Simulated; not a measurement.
Records of electronic-structure calculations.

## Mg (Im-3m, 1 atom in the cell): phonons and vibrational spectra

The structure is cubic, space group Im-3m (No. 229). Conventional cell: a = 3.557 Å, b = 3.557 Å, c = 3.557 Å, α = 90.00°, β = 90.00°, γ = 90.00°. Nearest to Mg lie 8 Mg at 3.08 Å.

```xyz
1
Lattice="-1.7787 1.7787 1.7787 1.7787 -1.7787 1.7787 1.7787 1.7787 -1.7787" Properties=species:S:1:pos:R:3 pbc="T T T"
Mg    0.0000    0.0000    0.0000
```

```
method                                                  : DFT PBEsol, scalar-relativistic, plane waves, PseudoDojo norm-conserving pseudopotentials
program                                                 : unnamed code
settings of one run                                     : cutoff 1142.88 eV, 16×16×16 k-mesh, 4×4×4 q-mesh, Methfessel-Paxton occupations, smearing width 0.15 eV
cost                                                    : 3 runs, 3.5 min in all on 4 threads of Arm Neoverse V2, shared host (the runs of this entry)
notes                                                   : This is not the structure that Mg takes at ambient pressure and room temperature (hexagonal, No. 194); it is a model or a phase of other conditions. The program’s warnings: eigensolver not converged and vibrations at or below zero. With no gap, or one that is small against the smearing, the frequencies hang on the k mesh and the smearing, most of all near Kohn anomalies. A phonon run warned that its eigensolver left some bands unconverged in a pass. These are harmonic frequencies at zero temperature: anharmonic shifts, linewidths and thermal expansion are left out.
space group after relaxation (within 0.01 Å)            : Im-3m
volume per atom                                         : 22.5 Å³
electronic character                                    : no gap on this mesh
lowest mode on the q mesh (acoustic modes at Γ apart)   : -32.5 cm⁻¹
highest frequency on the path or at a solved wavevector : 256 cm⁻¹
imaginary modes on the 4×4×4 q mesh                     : yes
```

Modes are clearly imaginary (beyond 10i cm⁻¹) at 2 of the 8 irreducible wavevectors, most at q = (0, 0, -0.5) (32.5i cm⁻¹), so this structure is not a minimum of the energy. With no gap, or one that is small against the smearing, the frequencies hang on the k mesh and the smearing, most of all near Kohn anomalies.

[Logs are printed without paths, hosts, clocks, repeated set-up lines and the standing remarks that a program may print on its own settings, such as how far it seeks lower states.]

[Hosts, paths, dates, database ids (printed as entryN), source tags and the programs' standing remarks are cut or masked in the printed files.]
